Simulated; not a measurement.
```
! title: Quasi-harmonic thermodynamics of CdTe (F-43m)
! method: DFT RPBE, scalar-relativistic, plane waves, PAW
! program: unnamed code
! settings of one run: cutoff 487.2 eV, 12×12×12 k-mesh, fixed occupations, highest temperature 800 K, 2×2×2 q-mesh
! cost: 7 runs, 74 min in all on 2 threads of Arm Neoverse V1, shared host (the runs of this entry)
! notes: The database entry behind the starting cell differs from later determinations by our own check (an axis about 1.1 % short against later determinations). The program’s warnings: phonon interpolation lacks quadrupole term and thermal expansion settings.
! settings of these figures: RPBE, 487.2 eV, k 12×12×12, q 2×2×2
! volume expansion coefficient at 298 K: 31.02 1e-6/K
! C_P at 298 K: 24.68 J/mol-atom/K
! entropy at 298 K: 49.78 J/mol-atom/K
! isothermal bulk modulus at 298 K: 27.54 GPa
! Grüneisen parameter at 298 K: 0.8036
! volume at 298 K: 38.26 Å³/atom
! principal linear expansion coefficients at 298 K: 10.34, 10.34, 10.34 1e-6/K
CELL_PARAMETERS angstrom
0.00000 3.35921 3.35921
3.35921 0.00000 3.35921
3.35921 3.35921 0.00000
ATOMIC_POSITIONS crystal
Cd 0.00000 0.00000 0.00000
Te 0.25000 0.25000 0.25000
```

[Logs are printed without paths, hosts, clocks, repeated set-up lines and the standing remarks that a program may print on its own settings, such as how far it seeks lower states.]

[Hosts, paths, dates, database ids (printed as entryN), source tags and the programs' standing remarks are cut or masked in the printed files.]

[A step with changed settings may run another functional than the one named; its input shows which.]
